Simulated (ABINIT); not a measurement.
# LiBr (Fm-3m): G0W0 with and without spin-orbit coupling

Is the spin-orbit change of the gap of LiBr (Fm-3m) the same in DFT and in GW?

Program: ABINIT 10.8.3. Level of theory: PBE and many-body steps on it, plane waves. Results are calculated unless marked as measured.

## 1. The structure

The structure is cubic, space group Fm-3m (No. 225). The conventional cell has a = 5.501 Å, b = 5.501 Å, c = 5.501 Å, α = 90.00°, β = 90.00°, γ = 90.00°. Nearest to Li lie 6 Br at 2.75 Å. Nearest to Br lie 6 Li at 2.75 Å. Farther neighbours and most contacts between anions are not listed.

The cell and positions come from the Crystallography Open Database and are kept as given unless a step says otherwise.

## 2. Empty states on the mesh, 4×4×4 mesh, 46 bands

This step: ABINIT 10.8.3; DFT, PBE, plane waves, norm-conserving pseudopotentials.

The sums over transitions need many empty states on a uniform mesh; this step solves for them.

run.abi reads:

```
acell 3*1.0 Angstrom
rprim 
  0.000000000000 2.750650000000 2.750650000000
  2.750650000000 0.000000000000 2.750650000000
  2.750650000000 2.750650000000 0.000000000000
ntypat 2
znucl 3 35
natom 2
typat 1 2
xred 
  0.000000000000 0.000000000000 0.000000000000
  0.500000000000 0.500000000000 0.500000000000
pp_dirpath "pseudos"
pseudos "Li.upf, Br.upf"
ecut 33
ngkpt 4 4 4
nshiftk 1
shiftk 0 0 0
kptopt 1
chksymbreak 0
iscf -2
irdden 1
istwfk *1
nband 46
nbdbuf 4
tolwfr 1e-09
nstep 60
prtvol 0
indata_prefix "in"
outdata_prefix "out"
tmpdata_prefix "tmp"
```

The run is started by

```console
> OMP_NUM_THREADS=1 mpirun -n 4 abinit run.abi > log
```

Numbers of over 12 decimals in the logs are rounded to 6 here.

The log of the run:

```text
.Version 10.8.3 of ABINIT. v10.8.2 released Aug 2026.

 Symmetries : space group Fm -3 m (#225); Bravais cF (face-center cubic)
[... echo of the input left out ...]
== DATASET  1 ==================================================================
-   mpi_nproc: 4, omp_nthreads: 1 (-1 if OMP is not activated)

--- !DatasetInfo
iteration_state: {dtset: 1, }
dimensions: {natom: 2, nkpt: 8, mband: 46, nsppol: 1, nspinor: 1, nspden: 1, mpw: 2637, }
cutoff_energies: {ecut:  33.0, pawecutdg:  -1.0, }
[...]
1.25034    1.25034    1.25034    1.43374    1.43374    1.43374    1.48205    1.53480
   1.53480    1.70130    1.70130    1.70130    1.73116    1.73116    1.73116    1.73981
   1.81228    1.81228    1.81228    1.84422    1.84422    1.84422
 prteigrs : prtvol=0 or 1, do not print more k-points.

== END DATASET(S) ==============================================================
================================================================================

 -outvars: echo values of variables after computation  --------
            nband          46
             nkpt           8
          spgroup         225
 [... the other variables as echoed above ...]

 Calculation completed.
```

Wall time 5.3 s (4 MPI ranks of Intel Xeon Platinum 8488C (Sapphire Rapids), shared host); peak memory 0.29 GiB; 21 s of CPU time.

This step gave:

* gap: 4.938 eV
* k of the valence top: 0, 0, 0
* k of the conduction bottom: 0, 0, 0
* least direct gap: 4.938 eV
* k points computed: 8
* lowest point of the top converged band, above the valence top: 46.79 eV

On this mesh the gap is 4.938 eV.

The density comes from a self-consistent run that is not shown.

## 3. Screening, 4×4×4 mesh, 42 bands, screening to 119.7 eV

The RPA dielectric matrix is built and inverted for each q.

This step: RPA screening on PBE, plane waves, norm-conserving pseudopotentials.

Changes to run.abi since step 2:

```diff
@@ -20,10 +20,11 @@
 chksymbreak 0
-iscf -2
-irdden 1
 istwfk *1
-nband 46
-nbdbuf 4
-tolwfr 1e-09
-nstep 60
-prtvol 0
+occopt 1
+irdwfk 1
+optdriver 3
+nband 42
+ecuteps 4.4
+inclvkb 0
+awtr 1
+symchi 1
 indata_prefix "in"
```

The log of the run:

```text
.Version 10.8.3 of ABINIT. v10.8.2 released Aug 2026.

 Symmetries : space group Fm -3 m (#225); Bravais cF (face-center cubic)
[... echo of the input left out ...]
== DATASET  1 ==================================================================
-   mpi_nproc: 4, omp_nthreads: 1 (-1 if OMP is not activated)

--- !DatasetInfo
iteration_state: {dtset: 1, }
dimensions: {natom: 2, nkpt: 8, mband: 42, nsppol: 1, nspinor: 1, nspden: 1, mpw: 2637, }
cutoff_energies: {ecut:  33.0, pawecutdg:  -1.0, }
electrons: {nelect:   1.00000000E+01, charge:   0.00000000E+00, occopt:   1.00000000E+00, tsmear:   1.00000000E-02, }

 SCREENING: Calculation of the susceptibility and dielectric matrices

 Based on a program developped by R.W. Godby, V. Olevano, G. Onida, and L. Reining.
 Incorporated in ABINIT by V. Olevano, G.-M. Rignanese, and M. Torrent.
.Using double precision arithmetic ; gwpc =  8

[... cell and pseudopotentials left out ...]
--------------------------------------------------------------------------------

 ==== K-mesh for the wavefunctions ====
 Number of points in the irreducible wedge :     8
[... list of points left out ...]
 Together with 48 symmetry operations and time-reversal symmetry
 yields    64 points in the full Brillouin Zone.

 ==== Q-mesh for the screening function ====
 Number of points in the irreducible wedge :     8
[... list of points left out ...]
 Together with 48 symmetry operations and time-reversal symmetry
 yields    64 points in the full Brillouin Zone.

 setmesh: FFT mesh size selected  =    25x   25x   25
          total number of points  =        15625

 vcoul_init : cutoff-mode = AUXILIARY_FUNCTION
 q-points for optical limit:   1
     1)      0.000010    0.000020    0.000030

- screening: taking advantage of time-reversal symmetry
- Maximum band index for partially occupied states nbvw = 5
- Remaining bands to be divided among processors   nbcw = 37
- Number of bands treated by each node ~9

 Number of electrons calculated from density =   10.0000; Expected =   10.0000
 average of density, n =  0.035601
 r_s =    1.8857
 omega_plasma =   18.2008 [eV]

 calculating chi0 at frequencies [eV] :
  1    0.000000E+00    0.000000E+00
  2    0.000000E+00    1.820075E+01

--------------------------------------------------------------------------------
  q-point number  1        q = ( 0.000000, 0.000000, 0.000000) [r.l.u.]
--------------------------------------------------------------------------------
[... chi0 elements left out ...]
 For q-point:  0.000010 0.000020 0.000030
  dielectric constant =   3.2235
  dielectric constant without local fields =   3.8021

  Average fulfillment of the sum rule on Im[epsilon] for q-point    1 :     67.90  [%]
[... wings left out ...]
  q-point number  2        q = ( 0.250000, 0.000000, 0.000000) [r.l.u.]
--------------------------------------------------------------------------------
[... chi0 elements left out ...]
  Average fulfillment of the sum rule on Im[epsilon] for q-point    2 :     84.05  [%]

 [... 6 further q-points ...]
```

Run time: 3.4 s. Hardware: 4 MPI ranks; peak memory 0.44 GiB.

This step gave:

```
ε∞ with local fields, on this mesh, along the program's q direction : 3.224
the same without local fields                                       : 3.802
plasma frequency                                                    : 18.20 eV
plane waves in the screening matrix                                 : 137
```

Local fields lower ε∞ by 15 %. On a Γ-centred mesh this coarse the value itself is usually too large, while a short band sum pulls it down.

## 4. Scalar-relativistic

The self-energy is evaluated for the states that the input lists, and the levels follow from it, in one-shot runs by the linearised quasiparticle equation.

This step: G0W0 on PBE, plane waves, norm-conserving pseudopotentials.

Changes to run.abi since step 3:

```diff
@@ -23,8 +23,15 @@
 irdwfk 1
-optdriver 3
+optdriver 4
 nband 42
+gwcalctyp 0
+ecutsigx 33
+symsigma 1
+nkptgw 1
+kptgw 
+  0.0000000000 0.0000000000 0.0000000000
+bdgw 
+  3 9
 ecuteps 4.4
-inclvkb 0
-awtr 1
-symchi 1
+irdscr 1
+ppmodel 1
 indata_prefix "in"
```

The log of the run:

```text
.Version 10.8.3 of ABINIT. v10.8.2 released Aug 2026.

 Symmetries : space group Fm -3 m (#225); Bravais cF (face-center cubic)
[... echo of the input left out ...]
== DATASET  1 ==================================================================
-   mpi_nproc: 4, omp_nthreads: 1 (-1 if OMP is not activated)

--- !DatasetInfo
iteration_state: {dtset: 1, }
dimensions: {natom: 2, nkpt: 8, mband: 42, nsppol: 1, nspinor: 1, nspden: 1, mpw: 2637, }
cutoff_energies: {ecut:  33.0, pawecutdg:  -1.0, }
electrons: {nelect:   1.00000000E+01, charge:   0.00000000E+00, occopt:   1.00000000E+00, tsmear:   1.00000000E-02, }

 SIGMA: Calculation of the GW corrections

 Based on a program developped by R.W. Godby, V. Olevano, G. Onida, and L. Reining.
 Incorporated in ABINIT by V. Olevano, G.-M. Rignanese, and M. Torrent.
.Using double precision arithmetic ; gwpc =  8

[... cell and pseudopotentials left out ...]
--------------------------------------------------------------------------------

 ==== K-mesh for the wavefunctions ====
 Number of points in the irreducible wedge :     8
[... list of points left out ...]
 Together with 48 symmetry operations and time-reversal symmetry
 yields    64 points in the full Brillouin Zone.

 ==== Q-mesh for screening function ====
 Number of points in the irreducible wedge :     8
[... list of points left out ...]
 Together with 48 symmetry operations and time-reversal symmetry
 yields    64 points in the full Brillouin Zone.

 vcoul_init : cutoff-mode = AUXILIARY_FUNCTION
 q-points for optical limit:   1
     1)      0.000010    0.000020    0.000030
 setmesh: FFT mesh size selected  =    40x   40x   40
          total number of points  =        64000

 Number of electrons calculated from density =   10.0000; Expected =   10.0000
 average of density, n =  0.035601
 r_s =    1.8857
 omega_plasma =   18.2008 [eV]

 === KS Band Gaps ===
  >>>> For spin  1
   Minimum direct gap =   4.9381 [eV], located at k-point      :   0.0000  0.0000  0.0000
   Fundamental gap    =   4.9381 [eV], Top of valence bands at :   0.0000  0.0000  0.0000
                                       Bottom of conduction at :   0.0000  0.0000  0.0000
 SIGMA fundamental parameters:
 PLASMON POLE MODEL  1
 number of plane-waves for SigmaX                 2637
 number of plane-waves for SigmaC and W            137
 number of plane-waves for wavefunctions          2637
 number of bands                                    42
 number of independent spin polarizations            1
 number of spinorial components                      1
 number of k-points in IBZ                           8
 number of q-points in IBZ                           8
 number of symmetry operations                      48
 number of k-points in BZ                           64
 number of q-points in BZ                           64
 number of frequencies for dSigma/dE                 9
 frequency step for dSigma/dE [eV]                0.25
 number of omega for Sigma on real axis              0
 max omega for Sigma on real axis  [eV]           0.00
 zcut for avoiding poles [eV]                     0.10

 EPSILON^-1 parameters (SCR file):
 dimension of the eps^-1 matrix on file            137
 dimension of the eps^-1 matrix used               137
 number of plane-waves for wavefunctions          2637
 number of bands                                    42
 number of q-points in IBZ                           8
 number of frequencies                               2
 number of real frequencies                          1
 number of imag frequencies                          1

 matrix elements of self-energy operator (all in [eV])

 Perturbative Calculation

--- !SelfEnergy_ee
iteration_state: {dtset: 1, }
kpoint     : [   0.000,    0.000,    0.000, ]
spin       : 1
KS_gap     :    4.938
QP_gap     :    6.917
Delta_QP_KS:    1.979
data: !SigmaeeData |
     Band     E0 <VxcDFT>   SigX SigC(E0)      Z dSigC/dE  Sig(E)    E-E0       E
        3   0.621 -13.199 -16.749   2.174   0.810  -0.235 -14.313  -1.114  -0.493
        4   0.621 -13.199 -16.749   2.174   0.810  -0.235 -14.313  -1.114  -0.493
        5   0.621 -13.199 -16.749   2.174   0.810  -0.235 -14.313  -1.114  -0.493
        6   5.559  -8.498  -4.276  -3.195   0.841  -0.188  -7.634   0.865   6.424
        7  11.140  -8.410  -3.721  -3.405   0.836  -0.197  -7.337   1.073  12.213
        8  11.140  -8.410  -3.721  -3.405   0.836  -0.197  -7.337   1.073  12.213
        9  11.140  -8.410  -3.721  -3.405   0.836  -0.197  -7.337   1.073  12.213

== END DATASET(S) ==============================================================
================================================================================

 -outvars: echo values of variables after computation  --------
           etotal      0.0000000000E+00
            nband          42
             nkpt           8
          spgroup         225
 [... the other variables as echoed above ...]

 Calculation completed.
```

Wall time 2.5 s (4 MPI ranks); peak memory 0.15 GiB.

Numbers from this step:

```
G0W0 gap on the points computed              : 6.917 eV
starting gap on the mesh                     : 4.938 eV
k of the valence top                         : 0, 0, 0
k of the conduction bottom                   : 0, 0, 0
Z at the valence top                         : 0.81
Z at the conduction bottom                   : 0.841
least direct G0W0 gap on the computed points : 6.917 eV
```

The gap on the mesh goes from 4.94 eV to 6.92 eV, a correction of +1.98 eV.

## 5. Empty states on the mesh, 4×4×4 mesh, 92 bands

This step: DFT, PBE with spin-orbit coupling, plane waves, norm-conserving pseudopotentials.

Changes to run.abi since step 4:

```diff
@@ -15,2 +15,3 @@
 ecut 33
+nspinor 2
 ngkpt 4 4 4
@@ -20,18 +21,10 @@
 chksymbreak 0
+iscf -2
+irdden 1
 istwfk *1
-occopt 1
-irdwfk 1
-optdriver 4
-nband 42
-gwcalctyp 0
-ecutsigx 33
-symsigma 1
-nkptgw 1
-kptgw 
-  0.0000000000 0.0000000000 0.0000000000
-bdgw 
-  3 9
-ecuteps 4.4
-irdscr 1
-ppmodel 1
+nband 92
+nbdbuf 8
+tolwfr 1e-09
+nstep 60
+prtvol 0
 indata_prefix "in"
```

The log of the run:

```text
.Version 10.8.3 of ABINIT. v10.8.2 released Aug 2026.

 Symmetries : space group Fm -3 m (#225); Bravais cF (face-center cubic)
[... echo of the input left out ...]
== DATASET  1 ==================================================================
-   mpi_nproc: 4, omp_nthreads: 1 (-1 if OMP is not activated)

--- !DatasetInfo
iteration_state: {dtset: 1, }
dimensions: {natom: 2, nkpt: 8, mband: 92, nsppol: 1, nspinor: 2, nspden: 1, mpw: 2637, }
cutoff_energies: {ecut:  33.0, pawecutdg:  -1.0, }
[...]
1.73050    1.73050    1.73144    1.73144    1.73144    1.73144    1.73975    1.73975
   1.81224    1.81224    1.81224    1.81224    1.81224    1.81224    1.84419    1.84419
   1.84419    1.84419    1.84419    1.84419
 prteigrs : prtvol=0 or 1, do not print more k-points.

== END DATASET(S) ==============================================================
================================================================================

 -outvars: echo values of variables after computation  --------
            nband          92
             nkpt           8
          spgroup         225
 [... the other variables as echoed above ...]

 Calculation completed.
```

Wall time 30 s (4 MPI ranks); peak memory 0.36 GiB; 2 min of CPU time.

This step gave:

```yaml
gap: 4.761 eV
k_of_the_valence_top: 0, 0, 0
k_of_the_conduction_bottom: 0, 0, 0
least_direct_gap: 4.761 eV
k_points_computed: 8
lowest_point_of_the_top_converged_band_above_the_valence_top: 46.61 eV
```

On this mesh the gap is 4.761 eV.

The density comes from a self-consistent run that is not shown, made with spin-orbit coupling and fully relativistic files.

[end of part 1 of 2]

[Paths, hosts, dates, memory and timing lines, banners, echoed tables and standing remarks are left out of the program output.]

[Logs are printed without paths, hosts, clocks, repeated set-up lines and the standing remarks that a program may print on its own settings, such as how far it seeks lower states.]

[Runs of the session that timed out or met a known fault of the program may be left out.]

[Hosts, paths, dates, database ids (printed as entryN), source tags and the programs' standing remarks are cut or masked in the printed files.]

[G0W0 gaps are taken among the corrected bands and points alone; a level outside them can change the order at an edge.]

[Where the unnamed code stands beside ABINIT at settings called matched, ABINIT's density can come from a denser mesh and the files from another edition; pairs whose starting gaps differed by over 0.03 eV were left out, so agreement reads better than it is.]
